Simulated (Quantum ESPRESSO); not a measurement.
# CoTe: which magnetic order is lowest, part 2 of 2

Does CoTe prefer parallel or opposed moments, or none?

Quantum ESPRESSO 7.5; LDA; plane waves with GBRV 1.5 LDA potentials, no spin-orbit coupling.

So far: The starting structure; Run 1, typed as ferro ++; Run 2, typed as antiferro q=(0,1/2,0) +−−+.

The database entry behind the starting cell differs from later determinations by our own check (0.1 to 0.3 % short, probably kX units), so it need not match the best structure at ambient conditions.

### Step 4. Run 3, typed as antiferro q=(0,1/2,1/2) +−+−

The cell is doubled to 8 atoms to hold this order.

File pw.in:

```
&CONTROL
  calculation = 'scf'
  prefix = 'pwscf'
  outdir = './tmp'
  pseudo_dir = './pseudo'
  disk_io = 'nowf'
/
&SYSTEM
  ibrav = 0
  celldm(1) = 8
  nat = 8
  ntyp = 3
  ecutwfc = 40
  ecutrho = 280
  nbnd = 59
  occupations = 'smearing'
  smearing = 'fd'
  degauss = 0.00367493
  nspin = 2
  starting_magnetization(1) = 0.1765
  starting_magnetization(2) = -0.1765
  starting_magnetization(3) = 0
/
&ELECTRONS
  conv_thr = 1.6d-08
  electron_maxstep = 150
  mixing_beta = 0.3
/
ATOMIC_SPECIES
Co1    58.9332 co_lda_v1.2.uspp.F.UPF
Co2    58.9332 co_lda_v1.2.uspp.F.UPF
Te    127.6000 te_lda_v1.uspp.F.UPF
CELL_PARAMETERS alat
   0.9179344650370    0.0000000000000    0.0000000000000
  -0.9179344650370    1.5899091314596    0.0000000000000
  -0.4589672325185    0.7949545657298    1.2661165034993
ATOMIC_POSITIONS crystal
Co1     0.0000000000    0.0000000000    0.0000000000
Co2     0.0000000000    0.5000000000    0.0000000000
Co1     0.0000000000    0.7500000000    0.5000000000
Co2     0.0000000000    0.2500000000    0.5000000000
Te      0.3333333333    0.2083333333    0.2500000000
Te      0.3333333333    0.7083333333    0.2500000000
Te      0.6666666667    0.7916666666    0.7500000000
Te      0.6666666667    0.2916666666    0.7500000000
K_POINTS automatic
6 3 6 0 0 0
```

On the command line:

```
OMP_NUM_THREADS=1 mpirun -n 4 pw.x -nk 4 -in pw.in > pw.out
```

What it wrote:

```text
     [... lines left out ...]
Program PWSCF v.7.5 starts
     [... lines left out ...]
     number of atoms/cell      =            8
     [... lines left out ...]
     number of electrons       =        92.00
     number of Kohn-Sham states=           59
     kinetic-energy cutoff     =      40.0000  Ry
     charge density cutoff     =     280.0000  Ry
     scf convergence threshold =      1.6E-08
     [... lines left out ...]
      4 Sym. Ops. (no inversion) found ( 2 have fractional translation)
     [... lines left out ...]
     number of k points=    26  Fermi-Dirac smearing, width (Ry)=  0.0037
     [... lines left out ...]
     iteration # 21     ecut=    40.00 Ry     beta= 0.30
     [... lines left out ...]
     Magnetic moment per site  (integrated on atomic sphere of radius R)
     atom   1 (R=0.255)  charge= 15.9603  magn=  0.0002
     atom   2 (R=0.255)  charge= 15.9603  magn=  0.0005
     atom   3 (R=0.255)  charge= 15.9603  magn=  0.0002
     atom   4 (R=0.255)  charge= 15.9603  magn=  0.0005
     atom   5 (R=0.255)  charge=  2.9231  magn=  0.0000
     atom   6 (R=0.255)  charge=  2.9231  magn=  0.0000
     atom   7 (R=0.255)  charge=  2.9231  magn=  0.0000
     atom   8 (R=0.255)  charge=  2.9231  magn=  0.0000
     [... lines left out ...]
     the Fermi energy is    12.6998 ev
!    total energy              =   -1299.56546224 Ry
     estimated scf accuracy    <          2.3E-09 Ry
     smearing contrib. (-TS)   =      -0.00464188 Ry
     [... lines left out ...]
     total magnetization       =     0.00 Bohr mag/cell
     absolute magnetization    =     0.00 Bohr mag/cell
     convergence has been achieved in  21 iterations
```

It took 1.9 min on 4 MPI ranks of Intel Xeon Platinum 8488C (Sapphire Rapids), shared host; peak memory 0.96 GiB; 7.5 min of CPU time.

Spin moment in the atom's sphere by atom:

| atom | spin moment in the atom's sphere (μB) |
| --- | --- |
| Co1 | 0.0002 |
| Co2 | 0.0005 |
| Co3 | 0.0002 |
| Co4 | 0.0005 |
| Te5 | 0.0000 |
| Te6 | 0.0000 |
| Te7 | 0.0000 |
| Te8 | 0.0000 |

Numbers from this step:

```
smearing term TS       : 0.06316 eV
magnetization          : 0 μB
absolute magnetization : 0 μB
final state            : non-magnetic
```

### Step 5. Run 4 (no spin polarisation)

File pw.in:

```
&CONTROL
  calculation = 'scf'
  prefix = 'pwscf'
  outdir = './tmp'
  pseudo_dir = './pseudo'
  disk_io = 'nowf'
/
&SYSTEM
  ibrav = 0
  celldm(1) = 8
  nat = 4
  ntyp = 2
  ecutwfc = 40
  ecutrho = 280
  nbnd = 32
  occupations = 'smearing'
  smearing = 'fd'
  degauss = 0.00367493
/
&ELECTRONS
  conv_thr = 8d-09
  electron_maxstep = 150
  mixing_beta = 0.3
/
ATOMIC_SPECIES
Co     58.9332 co_lda_v1.2.uspp.F.UPF
Te    127.6000 te_lda_v1.uspp.F.UPF
CELL_PARAMETERS alat
   0.9179344650370    0.0000000000000    0.0000000000000
  -0.4589672325185    0.7949545657298    0.0000000000000
   0.0000000000000    0.0000000000000    1.2661165034993
ATOMIC_POSITIONS crystal
Co      0.0000000000    0.0000000000    0.0000000000
Co      0.0000000000    0.0000000000    0.5000000000
Te      0.3333333333    0.6666666667    0.2500000000
Te      0.6666666667    0.3333333333    0.7500000000
K_POINTS automatic
6 6 6 0 0 0
```

What it wrote:

```text
     [... lines left out ...]
Program PWSCF v.7.5 starts
     [... lines left out ...]
     number of atoms/cell      =            4
     [... lines left out ...]
     number of electrons       =        46.00
     number of Kohn-Sham states=           32
     kinetic-energy cutoff     =      40.0000  Ry
     charge density cutoff     =     280.0000  Ry
     scf convergence threshold =      8.0E-09
     [... lines left out ...]
     24 Sym. Ops., with inversion, found (12 have fractional translation)
     [... lines left out ...]
     number of k points=    28  Fermi-Dirac smearing, width (Ry)=  0.0037
     [... lines left out ...]
     iteration # 24     ecut=    40.00 Ry     beta= 0.30
     [... lines left out ...]
     the Fermi energy is    12.6998 ev
!    total energy              =    -649.78273157 Ry
     estimated scf accuracy    <          3.7E-09 Ry
     smearing contrib. (-TS)   =      -0.00232093 Ry
     [... lines left out ...]
     convergence has been achieved in  24 iterations
```

Elapsed: 17 s, on 4 MPI ranks; peak memory 0.41 GiB; 66 s of CPU time.

Read from the output:

```yaml
smearing_term_ts: 0.03158 eV
final_state: non-magnetic (no spin polarisation)
```

### Step 6. The states side by side

An order is kept where moments of 0.15 μB or more survive with the typed signs; meshes match where a doubled cell samples the same k points as the first cell.

Orders:

| start | final state | typed order kept | energy over the lowest (meV a seeded atom) | largest site moment (μB) | net moment (μB a cell of the first run) | mesh matched | CPU time (s) |
| --- | --- | --- | --- | --- | --- | --- | --- |
| ferro ++ | non-magnetic | no | 0 | 0 | 0 | yes | 107.7 |
| antiferro q=(0,1/2,0) +--+ | non-magnetic | no | 0 | 7.30e-4 | 0 | yes | 548.4 |
| antiferro q=(0,1/2,1/2) +-+- | non-magnetic | no | 0.003092 | 0 | 6.79e-4 | yes | 451.4 |
| no spin polarisation | non-magnetic | - | 0 | 0 | 0 | yes | 66.24 |

### Step 7. Outcome

| Quantity | Value |
| --- | --- |
| lowest state found | non-magnetic (from ferro ++, antiferro q=(0,1/2,0) +--+, antiferro q=(0,1/2,1/2) +-+- and no spin polarisation) |
| largest site moment | 0 μB |

**Reading.** The lowest state carries no moment, and no start kept one. Only these 4 starts were compared; other wavevectors, canted and longer-period orders were not.

[Logs and program files are shortened in this print: banners, set-up blocks, solver, clock and traceback lines can be left out without a mark of their own.]

[Logs are printed without paths, hosts, clocks, repeated set-up lines and the standing remarks that a program may print on its own settings, such as how far it seeks lower states.]

[Hosts, paths, dates, database ids (printed as entryN), source tags and the programs' standing remarks are cut or masked in the printed files.]

[Where a cell is said to come from a database of computed structures, the database is the Materials Project.]
